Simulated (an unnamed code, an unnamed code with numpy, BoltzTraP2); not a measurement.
## ZnO (zincite): deformation potentials from strained cells

Wanted: volume and shear deformation potentials of ZnO (zincite), with elastic constants from the same runs.

Main program and level: unnamed code; DFT LDA, scalar-relativistic, plane waves, PAW.

Most raw output is cut from this account.

**1. The starting structure**

Symmetry: P6_3mc, No. 186, hexagonal system. Conventional cell: a = 3.249 Å, b = 3.249 Å, c = 5.206 Å, α = 90.00°, β = 90.00°, γ = 120.00°. Nearest to Zn lie 4 O at 1.97 to 1.98 Å. Nearest to O lie 4 Zn at 1.97 to 1.98 Å. Farther neighbours and most contacts between anions are not listed.

**2. Run at the given cell**

The cell keeps its given size, so that the results do not carry the functional's error in volume. The ions relax in it.

input.yaml

```yaml
crystal:
  lattice:
    - [3.249308, 0.0, 0.0]
    - [-1.624654, 2.813983, 0.0]
    - [0.0, 0.0, 5.205709]
  atoms:
    - { symbol: Zn, position: [0.333333, 0.666667, 0.5] }
    - { symbol: Zn, position: [0.666667, 0.333333, 0.0] }
    - { symbol: O, position: [0.666667, 0.333333, 0.37901] }
    - { symbol: O, position: [0.333333, 0.666667, 0.87901] }
kpoints:
  mp_grid: { grid: [9, 9, 6] }
hamiltonian:
  xc: lda
scf:
  occupations: { method: gaussian, width: 0.02 }
output:
  forces: true
  stress: true
  eigenvalues: true
  populations: true
  write_density: true
  write_potential: true
  elf: true
  volumetric_format: npy
relax:
  adjacent_minimum: "off"
  f_tol: 0.001
  max_steps: 60
```

Command:

```console
$ dft run input.yaml --threads 4 --pin off --max-ram 9216MiB --backend cpu --events-out ev --progress --plain --runs-dir out
```

Wall time 5.2 s (4 threads of Arm Neoverse V2, shared host); peak memory 0.4 GiB; 19 s of CPU time.

Hardly anything moved in the relaxation; the energy changed by under 0.2 meV an atom.

This step gave:

* free energy: -7603.8862 eV
* pressure: -7.084 GPa
* energy per atom: -1900.9716 eV
* volume per atom: 11.90 Å³
* VBM k: 0, 0, 0
* CBM k: 0, 0, 0
* gap on the ground-state mesh: 0.7347 eV
* direct gap on the ground-state mesh: 0.7347 eV

**3. Effective masses**

Central differences along 13 directions give the curvature at each extremum. Two step lengths are used, which the caption names.

input.yaml

```yaml
crystal:
  lattice:
    - [3.2493078425, 0.0, 0.0]
    - [-1.6246539213, 2.8139831364, 0.0]
    - [0.0, 0.0, 5.205709]
  atoms:
    - { symbol: Zn, position: [0.3333333333, 0.6666666667, 0.4991668338] }
    - { symbol: Zn, position: [0.6666666667, 0.3333333333, -0.0008331662] }
    - { symbol: O, position: [0.6666666667, 0.3333333333, 0.3798431662] }
    - { symbol: O, position: [0.3333333333, 0.6666666667, 0.8798431662] }
kpoints:
  mp_grid: { grid: [9, 9, 6] }
hamiltonian:
  xc: lda
scf:
  occupations: { method: gaussian, width: 0.01 }
  n_extra_bands: 10
output:
  eigenvalues: true
  eigenstates:
    kpoints:
      - [0.0, 0.0, 0.0]
      - [0.004137147, -0.002068574, 0.0]
      - [0.0, 0.003582875, 0.0]
      - [0.0, 0.0, 0.006628115]
      - [0.002925405, 0.001070772, 0.0]
      - [0.002925405, -0.003996177, 0.0]
      - [0.002925405, -0.001462702, 0.004686785]
      - [0.002925405, -0.001462702, -0.004686785]
      [... 98 more points cut here ...]
checkpoint:
  read: start.run
  write: ck
  compress: false
  write_wavefunctions: false
  write_every: 100000
```

Run time: 3.4 s. Hardware: 4 threads; peak memory 0.38 GiB; 13 s of CPU time.

This step gave:

| Quantity | Value |
| --- | --- |
| gap | 0.7347 eV |
| least direct gap at the extrema | 0.7347 eV |

Principal masses from central differences at 0.008 and 0.03 1/Å; none where several bands meet, where no mass tensor could be fitted or where the gap at the point is too small for a parabola. Band extrema:

```
      band  point  k1  k2  k3  valleys in the zone  degeneracy  E - E_VBM (eV)  direct gap there (eV)  m1 (m_e)  m2 (m_e)  m3 (m_e)  DOS mass of one valley (m_e)  conductivity mass (m_e)  non-parabolicity (1/eV)
conduction      Γ   0   0   0                    1           1          0.7347                 0.7347     0.135     0.135     0.139                         0.136                    0.136                        -
   valence      Γ   0   0   0                    1           2               0                 0.7347         -         -         -                             -                        -                        -
```

The refined gap is 0.735 eV, within a few meV of the value on the ground-state mesh.

**4. Strained cell: uniform, +0.5 %**

Uniform scaling of the cell gives the volume potentials and the stiffness against it.

The cell differs from the one that the last finished run ended in (a 3.249 → 3.266 Å, b 3.249 → 3.266 Å, c 5.206 → 5.232 Å).

input.yaml

```yaml
crystal:
  lattice:
    - [3.2655543818, 0.0, 0.0]
    - [-1.6327771909, 2.828053052, 0.0]
    - [0.0, 0.0, 5.231737545]
  atoms:
    - { symbol: Zn, position: [0.3333333333, 0.6666666667, 0.4991668338] }
    - { symbol: Zn, position: [0.6666666667, 0.3333333333, -0.0008331662] }
    - { symbol: O, position: [0.6666666667, 0.3333333333, 0.3798431662] }
    - { symbol: O, position: [0.3333333333, 0.6666666667, 0.8798431662] }
kpoints:
  mp_grid: { grid: [9, 9, 4] }
hamiltonian:
  xc: lda
scf:
  occupations: { method: gaussian, width: 0.01 }
  n_extra_bands: 8
output:
  forces: true
  stress: true
  eigenvalues: true
  eigenstates: { kpoints: [[0.0, 0.0, 0.0], [0.0, 0.0, 0.0]] }
  write_potential: true
  volumetric_format: npy
relax:
  adjacent_minimum: "off"
  f_tol: 0.002
  max_steps: 30
```

Run time: 2.2 s. Hardware: 4 threads; peak memory 0.38 GiB.

No atom moved by 0.005 Å in the relaxation.

A gap read on the k-mesh alone can miss the band edges.

From the run's Fermi level; bands 1 to 18 are filled. Levels at the listed points:

```
k1  k2  k3  band 16 (eV)  band 17 (eV)  band 18 (eV)  band 19 (eV)  band 20 (eV)  band 21 (eV)
 0   0   0       -0.4334        -0.356        -0.356        0.3559         4.662         7.707
 0   0   0       -0.4334        -0.356        -0.356        0.3559         4.662         7.707
```

The pressure is -8.95 GPa.

**5. Strained cell: uniform, -0.5 %**

The same strain reversed: the difference of the two runs gives the linear term.

The cell differs from the one that the last finished run ended in (a 3.266 → 3.233 Å, b 3.266 → 3.233 Å, c 5.232 → 5.180 Å).

Edit input.yaml of step 4 so:

```diff
@@ -2,5 +2,5 @@
   lattice:
-    - [3.2655543818, 0.0, 0.0]
-    - [-1.6327771909, 2.828053052, 0.0]
-    - [0.0, 0.0, 5.231737545]
+    - [3.2330613033, 0.0, 0.0]
+    - [-1.6165306517, 2.7999132207, 0.0]
+    - [0.0, 0.0, 5.179680455]
   atoms:
```

It took 2.1 s on 4 threads; peak memory 0.38 GiB; 7.4 s of CPU time.

No atom moved by 0.005 Å in the relaxation.

From the run's Fermi level; bands 1 to 18 are filled. Levels at the listed points:

```
k1  k2  k3  band 16 (eV)  band 17 (eV)  band 18 (eV)  band 19 (eV)  band 20 (eV)  band 21 (eV)
 0   0   0       -0.4692       -0.3795       -0.3795        0.3794         4.749         7.782
 0   0   0       -0.4692       -0.3795       -0.3795        0.3794         4.749         7.782
```

The pressure is -5.08 GPa.

**6. Strained cell: along x, +0.5 %**

A stretch along x gives the potentials and stresses for that axis.

The cell differs from the one that the last finished run ended in (a 3.233 → 3.266 Å, b 3.233 → 3.253 Å, c 5.180 → 5.206 Å).

Edit input.yaml of step 5 so:

```diff
@@ -2,5 +2,5 @@
   lattice:
-    - [3.2330613033, 0.0, 0.0]
-    - [-1.6165306517, 2.7999132207, 0.0]
-    - [0.0, 0.0, 5.179680455]
+    - [3.2655543818, 0.0, 0.0]
+    - [-1.6327771909, 2.8139831364, 0.0]
+    - [0.0, 0.0, 5.205709]
   atoms:
```

It took 6.8 s on 4 threads; peak memory 0.43 GiB; 26 s of CPU time.

No atom moved by 0.005 Å in the relaxation.

From the run's Fermi level; bands 1 to 18 are filled. Levels at the listed points:

```
k1  k2  k3  band 16 (eV)  band 17 (eV)  band 18 (eV)  band 19 (eV)  band 20 (eV)  band 21 (eV)
 0   0   0       -0.4481       -0.3754       -0.3619        0.3619         4.677         7.749
 0   0   0       -0.4481       -0.3754       -0.3619        0.3619         4.677         7.749
```

**7. Strained cell: along x, -0.5 %**

The opposite sign, so that central differences cancel the even orders.

The cell differs from the one that the last finished run ended in (a 3.266 → 3.233 Å, b 3.253 → 3.245 Å, γ 120.1 → 119.9°).

Edit input.yaml of step 6 so:

```diff
@@ -2,4 +2,4 @@
   lattice:
-    - [3.2655543818, 0.0, 0.0]
-    - [-1.6327771909, 2.8139831364, 0.0]
+    - [3.2330613033, 0.0, 0.0]
+    - [-1.6165306517, 2.8139831364, 0.0]
     - [0.0, 0.0, 5.205709]
```

Elapsed: 6.8 s, on 4 threads; peak memory 0.43 GiB; 26 s of CPU time.

Hardly anything moved in the relaxation; the energy changed by under 0.2 meV an atom.

From the run's Fermi level; bands 1 to 18 are filled. Levels at the listed points:

```
k1  k2  k3  band 16 (eV)  band 17 (eV)  band 18 (eV)  band 19 (eV)  band 20 (eV)  band 21 (eV)
 0   0   0       -0.4605       -0.3794       -0.3666        0.3666         4.727         7.733
 0   0   0       -0.4605       -0.3794       -0.3666        0.3666         4.727         7.733
```

**8. Strained cell: along z, +0.5 %**

A stretch along z gives the potentials and stresses for that axis.

The cell differs from the one that the last finished run ended in (a 3.233 → 3.249 Å, c 5.206 → 5.232 Å; other edges change by under 0.2 %).

Edit input.yaml of step 7 so:

```diff
@@ -2,5 +2,5 @@
   lattice:
-    - [3.2330613033, 0.0, 0.0]
-    - [-1.6165306517, 2.8139831364, 0.0]
-    - [0.0, 0.0, 5.205709]
+    - [3.2493078425, 0.0, 0.0]
+    - [-1.6246539213, 2.8139831364, 0.0]
+    - [0.0, 0.0, 5.231737545]
   atoms:
```

The job ended after 3.6 s (4 threads; peak memory 0.38 GiB; 13 s of CPU time).

From the run's Fermi level; bands 1 to 18 are filled. Levels at the listed points:

```
k1  k2  k3  band 16 (eV)  band 17 (eV)  band 18 (eV)  band 19 (eV)  band 20 (eV)  band 21 (eV)
 0   0   0       -0.4459       -0.3602       -0.3602        0.3601         4.712         7.691
 0   0   0       -0.4459       -0.3602       -0.3602        0.3601         4.712         7.691
```

**9. Strained cell: along z, -0.5 %**

The cell differs from the one that the last finished run ended in (c 5.232 → 5.180 Å).

Edit input.yaml of step 8 so:

```diff
@@ -4,3 +4,3 @@
     - [-1.6246539213, 2.8139831364, 0.0]
-    - [0.0, 0.0, 5.231737545]
+    - [0.0, 0.0, 5.179680455]
   atoms:
```

Run time: 3.7 s. Hardware: 4 threads; peak memory 0.39 GiB; 13 s of CPU time.

From the run's Fermi level; bands 1 to 18 are filled. Levels at the listed points:

```
k1  k2  k3  band 16 (eV)  band 17 (eV)  band 18 (eV)  band 19 (eV)  band 20 (eV)  band 21 (eV)
 0   0   0       -0.4576       -0.3744       -0.3744        0.3743         4.698         7.797
 0   0   0       -0.4576       -0.3744       -0.3744        0.3743         4.698         7.797
```

**10. Deformation potentials**

Levels of different cells share no zero. Differences between bands need none; single edges are taken against the potential at the nuclei.

This step: DFT LDA, scalar-relativistic, plane waves, PAW (unnamed code with numpy post-processing).

Numbers from this step:

* modulus for uniform scaling (Voigt): 128.9 GPa
* conduction volume potential: -4.107 eV, from the electrostatic potential at the nuclei
* valence volume potential: -2.538 eV, from the electrostatic potential at the nuclei
* longitudinal constants: 197.4, 197.4, 207.7 GPa, along x, y and z of the run's Cartesian frame, ions relaxed
* effective acoustic potentials: 4.19, 2.6 eV, electrons and holes, as the scattering model takes them: the volume part, with a shear part where a uniaxial potential or b and d were obtained; below cubic symmetry the r.m.s. over the strain directions that were run, each counted once
* bulk modulus: 128.9 GPa
* volume deformation potential of the gap: -1.569 eV, dE_gap/dlnV
* pressure coefficient of the gap: 12.2 meV/GPa

Central differences at +-0.005; hydro per unit volume strain; mean over a degenerate set; potential at the nuclei: smooth potential under a Gaussian of 0.2 Å, mean over atoms; neither reference gives absolute potentials. Deformation, by row:

```
strain        band  point  kx (Å⁻¹)  ky (Å⁻¹)  kz (Å⁻¹)  dE/d(strain), from the electrostatic potential at the nuclei (eV)  the same from the deepest semicore band (eV)  lowest branch less the mean (eV)  highest branch less the mean (eV)
 hydro  conduction      Γ         0         0         0                                                             -4.107                                             -                                 -                                  -
 hydro     valence      Γ         0         0         0                                                             -2.538                                             -                                 0                                  0
    xx  conduction      Γ         0         0         0                                                             -3.967                                             -                                 -                                  -
    xx     valence      Γ         0         0         0                                                             -3.057                                             -                            -1.315                              1.315
    zz  conduction      Γ         0         0         0                                                               -4.4                                             -                                 -                                  -
    zz     valence      Γ         0         0         0                                                             -1.566                                             -                                 0                                  0
```

One per cent more volume, by uniform scaling, moves the gap of 0.73 eV by -16 meV.

**11. Summary of results**

| Quantity | Value |
| --- | --- |
| modulus for uniform scaling (Voigt) | 128.9 GPa |
| conduction volume potential | -4.107 eV, from the electrostatic potential at the nuclei |
| valence volume potential | -2.538 eV, from the electrostatic potential at the nuclei |
| longitudinal constants | 197.4, 197.4, 207.7 GPa, along x, y and z of the run's Cartesian frame, ions relaxed |
| effective acoustic potentials | 4.19, 2.6 eV, electrons and holes, as the scattering model takes them: the volume part, with a shear part where a uniaxial potential or b and d were obtained; below cubic symmetry the r.m.s. over the strain directions that were run, each counted once |
| bulk modulus | 128.9 GPa |
| volume deformation potential of the gap | -1.569 eV, dE_gap/dlnV |
| pressure coefficient of the gap | 12.2 meV/GPa |

**Reading.** The gap changes by -1.57 eV per unit of uniform volume strain, and by 12 meV per GPa of hydrostatic pressure. Uniform shrinking of the cell opens the gap. Differences between bands need no reference. Shifts of a single edge depend on the reference, and the one used here is not absolute. The cell is held at the given size, where this functional leaves a pressure of -7.1 GPa; gaps, masses and elastic constants belong to that cell. Heavy hole masses rest on level differences of a few meV, which the changing plane-wave count disturbs at this cutoff; they can be off by a quarter.

[Launcher and loader lines and one remark on files are left out of these logs.]

[Logs are printed without paths, hosts, clocks, repeated set-up lines and the standing remarks that a program may print on its own settings, such as how far it seeks lower states.]

[Hosts, paths, dates, database ids (printed as entryN), source tags and the programs' standing remarks are cut or masked in the printed files.]
